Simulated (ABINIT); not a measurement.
# Zero-point renormalisation of the gap of KF (Carobbiite) by perturbation theory

How far do phonons shift the band edges of KF (Carobbiite), and how fast does the sum over wavevectors converge?

Calculated with ABINIT 10.8.3; DFT LDA, scalar-relativistic, plane waves, PseudoDojo norm-conserving pseudopotentials.

This is a report of a sequence of runs, with most program output left out.

### 1. The starting structure

Symmetry: Fm-3m, No. 225, cubic system. Conventional cell: a = 5.344 Å, b = 5.344 Å, c = 5.344 Å, α = 90.00°, β = 90.00°, γ = 90.00°. K has 6 F at 2.67 Å nearest. Nearest to F lie 6 K at 2.67 Å. Farther neighbours and most contacts between anions are not listed.

### 2. Relaxation

Gaps and masses hang on the geometry, which is therefore relaxed at this level first.

Contents of relax.abi:

```
# relaxation
ionmov 2
optcell 2
ecutsm 0.5
dilatmx 1.08
ntime 40
tolmxf 2.0d-06
tolvrs 1.0d-14
prtwf 0
prtden 0
chksymtnons 0

# basis, mesh and filling
ecut 42.0
ngkpt 6 6 6
nshiftk 1
shiftk 0.0 0.0 0.0
istwfk *1
occopt 1
nband 8
nstep 100
diemac 9.0
prtebands 0
prtgsr 0

# cell and atoms
acell 7.140455841 7.140455841 7.140455841
rprim 
    -0.7071067812 0.0 0.7071067812
    0.0 0.7071067812 0.7071067812
    -0.7071067812 0.7071067812 0.0
ntypat 2
znucl 19 9
natom 2
typat 1 2
xred 
    0.0 0.0 0.0
    0.5 0.5 0.5
pp_dirpath "./pseudo"
pseudos "K.upf, F.upf"
```

Run with:

```console
> OMP_NUM_THREADS=1 mpirun -n 4 abinit relax.abi > relax.log
```

The job ended after 36 s (4 MPI ranks of Arm Neoverse V1, shared host; peak memory 0.09 GiB; 2.4 min of CPU time).

The steps of the relaxation:

```csv
step,energy less that of the first step (eV),largest force (eV/Å),volume (Å³)
1,0.0000,0.0000,38.15
2,-0.0089,0.0000,37.73
3,-0.0455,0.0000,33.63
4,-0.0474,0.0000,34.43
5,-0.0474,0.0000,34.32
6,-0.0474,0.0000,34.31
```

```csv
"conventional cell, symmetrised",before,after,change
a (Å),5.344,5.158,-3.5 %
b (Å),5.344,5.158,-3.5 %
c (Å),5.344,5.158,-3.5 %
volume (Å³/atom),19.07,17.16,-10.0 %
```

Final coordinates:

```xyz
2
Lattice="-2.5792 0.0000 2.5792 0.0000 2.5792 2.5792 -2.5792 2.5792 0.0000" Properties=species:S:1:pos:R:3 pbc="T T T"
K     0.0000    0.0000    0.0000
F    -2.5792    2.5792    2.5792
```

Numbers from this step:

* free energy: -1486.1903 eV
* volume per atom: 17.16 Å³
* pressure: 7.61e-6 GPa

The cell shrank by 10.0 % in volume.

### 3. Ground state

The ground state, with its potential written out for the Sternheimer part of the self-energy.

Contents of gs.abi:

```
# ground state
tolvrs 1.0d-16
prtden 1
prtwf 1

# basis, mesh and filling
ecut 42.0
ngkpt 8 8 8
nshiftk 1
shiftk 0.0 0.0 0.0
istwfk *1
occopt 1
nband 8
nstep 100
diemac 9.0
prtebands 0
prtgsr 0

# cell and atoms
acell 6.892769031 6.892769031 6.892769031
rprim 
    -0.7071067812 0.0 0.7071067812
    0.0 0.7071067812 0.7071067812
    -0.7071067812 0.7071067812 0.0
ntypat 2
znucl 19 9
natom 2
typat 1 2
xred 
    0.0 0.0 0.0
    0.5 0.5 0.5
pp_dirpath "./pseudo"
pseudos "K.upf, F.upf"

prtpot 1
```

Run with:

```console
> OMP_NUM_THREADS=1 mpirun -n 4 abinit gs.abi > gs.log
```

It took 15 s on 4 MPI ranks; peak memory 0.09 GiB; 60 s of CPU time.

Numbers from this step:

```
pressure : -0.01044 GPa
```

The run ends at a pressure of -0.01 GPa.

### 4. Phonons and first-order potentials

Phonons and first-order potentials on the 4×4×4 mesh, with the field response for the long-range dipole terms.

Contents of dfpt.abi:

```
ndtset 9

# common to the responses
getwfk_filepath "gso_WFK"
nqpt 1
kptopt 3
rfphon 1
rfatpol 1 2
rfdir 1 1 1
tolvrs 1.0d-08
prtpot 1
prtwf 0
prepgkk 0

# d/dk
qpt1 0.0 0.0 0.0
kptopt1 2
rfphon1 0
rfelfd1 2
iscf1 -3
tolvrs1 0.0
tolwfr1 1.0d-18
prtwf1 1
prtpot1 0

# zone centre: displacements and field
qpt2 0.0 0.0 0.0
kptopt2 2
rfelfd2 3
getddk2 1

# the other wavevectors
qpt3 0.25 0.0 0.0
qpt4 0.5 0.0 0.0
qpt5 0.25 0.25 0.0
qpt6 0.5 0.25 0.0
qpt7 -0.25 0.25 0.0
qpt8 0.5 0.5 0.0
qpt9 -0.25 0.5 0.25
getwfq_filepath3 "gso_WFK"
getwfq_filepath4 "gso_WFK"
getwfq_filepath5 "gso_WFK"
getwfq_filepath6 "gso_WFK"
getwfq_filepath7 "gso_WFK"
getwfq_filepath8 "gso_WFK"
getwfq_filepath9 "gso_WFK"

# basis, mesh and filling
ecut 42.0
ngkpt 8 8 8
nshiftk 1
shiftk 0.0 0.0 0.0
istwfk *1
occopt 1
nband 8
nstep 100
diemac 9.0
prtebands 0
prtgsr 0

# cell and atoms
acell 6.892769031 6.892769031 6.892769031
rprim 
    -0.7071067812 0.0 0.7071067812
    0.0 0.7071067812 0.7071067812
    -0.7071067812 0.7071067812 0.0
ntypat 2
znucl 19 9
natom 2
typat 1 2
xred 
    0.0 0.0 0.0
    0.5 0.5 0.5
pp_dirpath "./pseudo"
pseudos "K.upf, F.upf"
```

Run with:

```console
> OMP_NUM_THREADS=1 mpirun -n 4 abinit dfpt.abi > dfpt.log
```

Run time: 72 min. Hardware: 4 MPI ranks; peak memory 0.26 GiB.

ε∞:

```
2.10 0.00 0.00
0.00 2.10 0.00
0.00 0.00 2.10
```

The ε∞ is isotropic, 2.10.

### 5. Bands for the sum, k-mesh 4×4×4

The sum over wavevectors needs wavefunctions at k + q, with a few empty bands.

Contents of nscf4_18.abi:

```
# bands on the mesh of the sum
iscf -2
getden_filepath "gso_DEN"
tolwfr 1.0d-16
nbdbuf 4
prtwf 1

# basis, mesh and filling
ecut 42.0
ngkpt 4 4 4
nshiftk 1
shiftk 0.0 0.0 0.0
istwfk *1
occopt 1
nband 22
nstep 100
diemac 9.0
prtebands 0
prtgsr 0

# cell and atoms
acell 6.892769031 6.892769031 6.892769031
rprim 
    -0.7071067812 0.0 0.7071067812
    0.0 0.7071067812 0.7071067812
    -0.7071067812 0.7071067812 0.0
ntypat 2
znucl 19 9
natom 2
typat 1 2
xred 
    0.0 0.0 0.0
    0.5 0.5 0.5
pp_dirpath "./pseudo"
pseudos "K.upf, F.upf"
```

Run with:

```console
> OMP_NUM_THREADS=1 mpirun -n 4 abinit nscf4_18.abi > nscf4_18.log
```

It took 7.3 s on 4 MPI ranks; peak memory 0.07 GiB.

Numbers from this step:

| Property | Result |
| --- | --- |
| gap on the mesh of this run | 6.396 eV |

### 6. Self-energy, k-mesh 4×4×4, fine mesh 4×4×4

The Fan–Migdal and Debye–Waller terms at the band edges. High empty bands enter by the Sternheimer equation, and the divergence of polar coupling at the zone centre is integrated analytically.

Contents of eph_q4.abi:

```
# electron-phonon self-energy
optdriver 7
eph_task 4
getddb_filepath "merged_DDB"
getdvdb_filepath "merged_DVDB"
getwfk_filepath "nscf4_18o_WFK"
getpot_filepath "gso_POT"
ddb_ngqpt 4 4 4
eph_ngqpt_fine 4 4 4
eph_stern 1
eph_intmeth 1
zcut 0.01 eV
tmesh 0.0 100.0 9
gw_qprange 0
symsigma 1
eph_frohl_ntheta 12
nfreqsp 241
freqspmax 2.4 eV
prtphdos 0
mixprec 1
boxcutmin 1.1
tolwfr 1.0d-14

# basis, mesh and filling
ecut 42.0
ngkpt 4 4 4
nshiftk 1
shiftk 0.0 0.0 0.0
istwfk *1
occopt 1
nband 18
nstep 100
diemac 9.0
prtebands 0
prtgsr 0

# cell and atoms
acell 6.892769031 6.892769031 6.892769031
rprim 
    -0.7071067812 0.0 0.7071067812
    0.0 0.7071067812 0.7071067812
    -0.7071067812 0.7071067812 0.0
ntypat 2
znucl 19 9
natom 2
typat 1 2
xred 
    0.0 0.0 0.0
    0.5 0.5 0.5
pp_dirpath "./pseudo"
pseudos "K.upf, F.upf"
```

Contents of mrgddb.in:

```
merged_DDB
merged
8
dfpto_DS2_DDB
dfpto_DS3_DDB
dfpto_DS4_DDB
dfpto_DS5_DDB
dfpto_DS6_DDB
dfpto_DS7_DDB
dfpto_DS8_DDB
dfpto_DS9_DDB
```

Contents of mrgdv.in:

```
merged_DVDB
merged
28
dfpto_DS2_POT1
dfpto_DS2_POT4
dfpto_DS3_POT1
dfpto_DS3_POT2
dfpto_DS3_POT4
dfpto_DS3_POT5
dfpto_DS4_POT1
dfpto_DS4_POT2
dfpto_DS4_POT4
dfpto_DS4_POT5
dfpto_DS5_POT1
dfpto_DS5_POT4
dfpto_DS6_POT1
dfpto_DS6_POT2
dfpto_DS6_POT3
dfpto_DS6_POT4
dfpto_DS6_POT5
dfpto_DS6_POT6
dfpto_DS7_POT1
dfpto_DS7_POT3
dfpto_DS7_POT4
dfpto_DS7_POT6
dfpto_DS8_POT1
dfpto_DS8_POT4
dfpto_DS9_POT1
dfpto_DS9_POT2
dfpto_DS9_POT4
dfpto_DS9_POT5
```

Run with:

```console
> OMP_NUM_THREADS=1 mpirun -n 4 abinit eph_q4.abi > eph_q4.log
```

Wall time 3.9 s (4 MPI ranks); peak memory 0.08 GiB; 15 s of CPU time.

Bands 1 to 8 are filled; E_QP and Z are left blank where the level sits near a pole and the linearised equation fails. Self energy, by row:

```csv
T (K),k1,k2,k3,band,E_KS (eV),E_QP (eV),E_QP - E_KS (eV),Re Sigma(E_KS) (eV),Im Sigma(E_KS) (eV),Z,Fan-Migdal (eV),Debye-Waller (eV)
0,0,0,0,6,0.335,-,-,0.551,-0.012,-,-9.344,9.895
0,0,0,0,7,0.335,-,-,0.551,-0.012,-,-9.344,9.895
0,0,0,0,8,0.335,-,-,0.551,-0.012,-,-9.344,9.895
0,0,0,0,9,6.731,6.293,-0.438,-0.447,0,0.979,-0.721,0.273
300,0,0,0,6,0.335,-,-,0.733,-0.157,-,-26.98,27.72
300,0,0,0,7,0.335,-,-,0.733,-0.157,-,-26.98,27.72
300,0,0,0,8,0.335,-,-,0.733,-0.157,-,-26.98,27.72
300,0,0,0,9,6.731,6.262,-0.468,-0.494,-0.001,0.948,-1.448,0.954
600,0,0,0,6,0.335,-,-,1.05,-0.432,-,-52.23,53.27
600,0,0,0,7,0.335,-,-,1.05,-0.432,-,-52.23,53.27
600,0,0,0,8,0.335,-,-,1.05,-0.432,-,-52.23,53.27
600,0,0,0,9,6.731,6.212,-0.518,-0.573,-0.001,0.905,-2.435,1.862
```

Non-adiabatic Allen-Heine-Cardona theory, fixed cell. Table of shift of the fundamental gap, on the mass shell by temperature:

```csv
temperature (K),"shift of the fundamental gap, on the mass shell (meV)"
0,-998
100,-1019
200,-1108
300,-1227
400,-1355
500,-1488
600,-1623
700,-1759
800,-1896
```

### 7. Self-energy, k-mesh 8×8×8, fine mesh 8×8×8

A denser mesh for the sum, with the potentials interpolated from the coarse one.

eph_q8.abi, as its differences from eph_q4.abi of step 6:

```diff
@@ -5,6 +5,6 @@
 getdvdb_filepath "merged_DVDB"
-getwfk_filepath "nscf4_18o_WFK"
+getwfk_filepath "nscf8_18o_WFK"
 getpot_filepath "gso_POT"
 ddb_ngqpt 4 4 4
-eph_ngqpt_fine 4 4 4
+eph_ngqpt_fine 8 8 8
 eph_stern 1
@@ -25,3 +25,3 @@
 ecut 42.0
-ngkpt 4 4 4
+ngkpt 8 8 8
 nshiftk 1
```

Run with:

```console
> OMP_NUM_THREADS=1 mpirun -n 4 abinit eph_q8.abi > eph_q8.log
```

Run time: 7.8 s. Hardware: 4 MPI ranks; peak memory 0.1 GiB.

Bands 1 to 8 are filled; E_QP and Z are left blank where the level sits near a pole and the linearised equation fails. Self energy, by row:

```csv
T (K),k1,k2,k3,band,E_KS (eV),E_QP (eV),E_QP - E_KS (eV),Re Sigma(E_KS) (eV),Im Sigma(E_KS) (eV),Z,Fan-Migdal (eV),Debye-Waller (eV)
0,0,0,0,6,0.335,-,-,0.439,-0.022,-,-9.655,10.09
0,0,0,0,7,0.335,-,-,0.439,-0.022,-,-9.655,10.09
0,0,0,0,8,0.335,-,-,0.439,-0.022,-,-9.655,10.09
0,0,0,0,9,6.731,6.479,-0.251,-0.266,-0.001,0.945,-0.548,0.282
300,0,0,0,6,0.335,0.729,0.394,0.641,-0.124,0.614,-29.3,29.94
300,0,0,0,7,0.335,0.729,0.394,0.641,-0.124,0.614,-29.3,29.94
300,0,0,0,8,0.335,0.729,0.394,0.641,-0.124,0.614,-29.3,29.94
300,0,0,0,9,6.731,6.44,-0.291,-0.326,-0.001,0.892,-1.373,1.047
600,0,0,0,6,0.335,-,-,1.011,-0.327,-,-56.7,57.71
600,0,0,0,7,0.335,-,-,1.011,-0.327,-,-56.7,57.71
600,0,0,0,8,0.335,-,-,1.011,-0.327,-,-56.7,57.71
600,0,0,0,9,6.731,6.379,-0.352,-0.432,-0.002,0.815,-2.479,2.047
```

Non-adiabatic Allen-Heine-Cardona theory, fixed cell. Table of shift of the fundamental gap, on the mass shell by temperature:

```csv
temperature (K),"shift of the fundamental gap, on the mass shell (meV)"
0,-705
100,-727
200,-828
300,-967
400,-1120
500,-1280
600,-1443
700,-1607
800,-1773
```

On the mass shell the zero-point shift moves by +293 meV from the mesh before.

### 8. The electron–phonon self-energy, k-mesh 16×16×16, fine mesh 16×16×16

eph_q16.abi, as its differences from eph_q8.abi of step 7:

```diff
@@ -5,6 +5,6 @@
 getdvdb_filepath "merged_DVDB"
-getwfk_filepath "nscf8_18o_WFK"
+getwfk_filepath "nscf16_18o_WFK"
 getpot_filepath "gso_POT"
 ddb_ngqpt 4 4 4
-eph_ngqpt_fine 8 8 8
+eph_ngqpt_fine 16 16 16
 eph_stern 1
@@ -25,3 +25,3 @@
 ecut 42.0
-ngkpt 8 8 8
+ngkpt 16 16 16
 nshiftk 1
```

Run with:

```console
> OMP_NUM_THREADS=1 mpirun -n 4 abinit eph_q16.abi > eph_q16.log
```

Wall time 25 s (4 MPI ranks); peak memory 0.16 GiB.

Bands 1 to 8 are filled; E_QP and Z are left blank where the level sits near a pole and the linearised equation fails. Self energy, by row:

```csv
T (K),k1,k2,k3,band,E_KS (eV),E_QP (eV),E_QP - E_KS (eV),Re Sigma(E_KS) (eV),Im Sigma(E_KS) (eV),Z,Fan-Migdal (eV),Debye-Waller (eV)
0,0,0,0,6,0.335,-,-,0.418,-0.036,-,-9.734,10.15
0,0,0,0,7,0.335,-,-,0.418,-0.036,-,-9.734,10.15
0,0,0,0,8,0.335,-,-,0.418,-0.036,-,-9.734,10.15
0,0,0,0,9,6.731,6.572,-0.159,-0.196,-0.002,0.807,-0.481,0.284
300,0,0,0,6,0.335,0.683,0.348,0.617,-0.198,0.563,-30.64,31.25
300,0,0,0,7,0.335,0.683,0.348,0.617,-0.198,0.563,-30.64,31.25
300,0,0,0,8,0.335,0.683,0.348,0.617,-0.198,0.563,-30.64,31.25
300,0,0,0,9,6.731,6.546,-0.185,-0.28,-0.005,0.662,-1.378,1.099
600,0,0,0,6,0.335,-,-,0.977,-0.541,-,-59.37,60.34
600,0,0,0,7,0.335,-,-,0.977,-0.541,-,-59.37,60.34
600,0,0,0,8,0.335,-,-,0.977,-0.541,-,-59.37,60.34
600,0,0,0,9,6.731,-,-,-0.436,-0.011,-,-2.587,2.15
```

Non-adiabatic Allen-Heine-Cardona theory, fixed cell. Shift of the fundamental gap, on the mass shell against temperature:

```csv
temperature (K),"shift of the fundamental gap, on the mass shell (meV)"
0,-614
100,-638
200,-746
300,-897
400,-1063
500,-1237
600,-1413
700,-1592
800,-1772
```

On the mass shell the zero-point shift moves by +91 meV from the mesh before.

### 9. The electron–phonon self-energy, k-mesh 24×24×24, fine mesh 24×24×24

eph_q24.abi, as its differences from eph_q16.abi of step 8:

```diff
@@ -5,6 +5,6 @@
 getdvdb_filepath "merged_DVDB"
-getwfk_filepath "nscf16_18o_WFK"
+getwfk_filepath "nscf24_18o_WFK"
 getpot_filepath "gso_POT"
 ddb_ngqpt 4 4 4
-eph_ngqpt_fine 16 16 16
+eph_ngqpt_fine 24 24 24
 eph_stern 1
@@ -25,3 +25,3 @@
 ecut 42.0
-ngkpt 16 16 16
+ngkpt 24 24 24
 nshiftk 1
```

Run with:

```console
> OMP_NUM_THREADS=1 mpirun -n 4 abinit eph_q24.abi > eph_q24.log
```

Wall time 66 s (4 MPI ranks); peak memory 0.28 GiB; 4.4 min of CPU time.

Bands 1 to 8 are filled; E_QP and Z are left blank where the level sits near a pole and the linearised equation fails. Self energy, by row:

```csv
T (K),k1,k2,k3,band,E_KS (eV),E_QP (eV),E_QP - E_KS (eV),Re Sigma(E_KS) (eV),Im Sigma(E_KS) (eV),Z,Fan-Migdal (eV),Debye-Waller (eV)
0,0,0,0,6,0.335,-,-,0.418,-0.043,-,-9.746,10.16
0,0,0,0,7,0.335,-,-,0.418,-0.043,-,-9.746,10.16
0,0,0,0,8,0.335,-,-,0.418,-0.043,-,-9.746,10.16
0,0,0,0,9,6.731,6.607,-0.124,-0.184,-0.005,0.674,-0.469,0.284
300,0,0,0,6,0.335,-,-,0.611,-0.195,-,-31.09,31.7
300,0,0,0,7,0.335,-,-,0.611,-0.195,-,-31.09,31.7
300,0,0,0,8,0.335,-,-,0.611,-0.195,-,-31.09,31.7
300,0,0,0,9,6.731,-,-,-0.302,-0.03,-,-1.418,1.116
600,0,0,0,6,0.335,-,-,0.955,-0.515,-,-60.28,61.24
600,0,0,0,7,0.335,-,-,0.955,-0.515,-,-60.28,61.24
600,0,0,0,8,0.335,-,-,0.955,-0.515,-,-60.28,61.24
600,0,0,0,9,6.731,-,-,-0.538,-0.086,-,-2.723,2.185
```

Non-adiabatic Allen-Heine-Cardona theory, fixed cell. Shift of the fundamental gap, on the mass shell against temperature:

```csv
temperature (K),"shift of the fundamental gap, on the mass shell (meV)"
0,-602
100,-626
200,-745
300,-913
400,-1099
500,-1294
600,-1493
700,-1695
800,-1898
```

On the mass shell the zero-point shift moves by +12 meV from the mesh before.

### 10. Bands for the sum, k-mesh 32×32×32

The geometry of step 5 again, with the k-mesh changed.

nscf32_18.abi, as its differences from nscf4_18.abi of step 5:

```diff
@@ -9,3 +9,3 @@
 ecut 42.0
-ngkpt 4 4 4
+ngkpt 32 32 32
 nshiftk 1
```

The mesh is denser.

Run with:

```console
> OMP_NUM_THREADS=1 mpirun -n 4 abinit nscf32_18.abi > nscf32_18.log
```

It took 7.9 min on 4 MPI ranks; peak memory 0.3 GiB.

### 11. The electron–phonon self-energy, k-mesh 32×32×32, fine mesh 32×32×32

eph_q32.abi, as its differences from eph_q24.abi of step 9:

```diff
@@ -5,6 +5,6 @@
 getdvdb_filepath "merged_DVDB"
-getwfk_filepath "nscf24_18o_WFK"
+getwfk_filepath "nscf32_18o_WFK"
 getpot_filepath "gso_POT"
 ddb_ngqpt 4 4 4
-eph_ngqpt_fine 24 24 24
+eph_ngqpt_fine 32 32 32
 eph_stern 1
@@ -25,3 +25,3 @@
 ecut 42.0
-ngkpt 24 24 24
+ngkpt 32 32 32
 nshiftk 1
```

Run with:

```console
> OMP_NUM_THREADS=1 mpirun -n 4 abinit eph_q32.abi > eph_q32.log
```

The job ended after 2.2 min (4 MPI ranks; peak memory 0.49 GiB).

Bands 1 to 8 are filled; E_QP and Z are left blank where the level sits near a pole and the linearised equation fails. Self energy, by row:

```csv
T (K),k1,k2,k3,band,E_KS (eV),E_QP (eV),E_QP - E_KS (eV),Re Sigma(E_KS) (eV),Im Sigma(E_KS) (eV),Z,Fan-Migdal (eV),Debye-Waller (eV)
0,0,0,0,6,0.335,-,-,0.418,-0.046,-,-9.749,10.17
0,0,0,0,7,0.335,-,-,0.418,-0.046,-,-9.749,10.17
0,0,0,0,8,0.335,-,-,0.418,-0.046,-,-9.749,10.17
0,0,0,0,9,6.731,6.624,-0.106,-0.181,-0.007,0.587,-0.466,0.285
300,0,0,0,6,0.335,-,-,0.608,-0.203,-,-31.32,31.93
300,0,0,0,7,0.335,-,-,0.608,-0.203,-,-31.32,31.93
300,0,0,0,8,0.335,-,-,0.608,-0.203,-,-31.32,31.93
300,0,0,0,9,6.731,-,-,-0.252,-0.059,-,-1.377,1.125
600,0,0,0,6,0.335,-,-,0.944,-0.532,-,-60.75,61.69
600,0,0,0,7,0.335,-,-,0.944,-0.532,-,-60.75,61.69
600,0,0,0,8,0.335,-,-,0.944,-0.532,-,-60.75,61.69
600,0,0,0,9,6.731,-,-,-0.381,-0.175,-,-2.584,2.203
```

Non-adiabatic Allen-Heine-Cardona theory, fixed cell. Table of shift of the fundamental gap, on the mass shell by temperature:

```csv
temperature (K),"shift of the fundamental gap, on the mass shell (meV)"
0,-599
100,-622
200,-722
300,-860
400,-1010
500,-1166
600,-1325
700,-1486
800,-1648
```

On the mass shell the zero-point shift moves by +3 meV from the mesh before.

(Part 1 of 2 ends here.)

[Launcher and loader lines and one remark on files are left out of these logs.]

[Logs are printed without paths, hosts, clocks, repeated set-up lines and the standing remarks that a program may print on its own settings, such as how far it seeks lower states.]

[Hosts, paths, dates, database ids (printed as entryN), source tags and the programs' standing remarks are cut or masked in the printed files.]
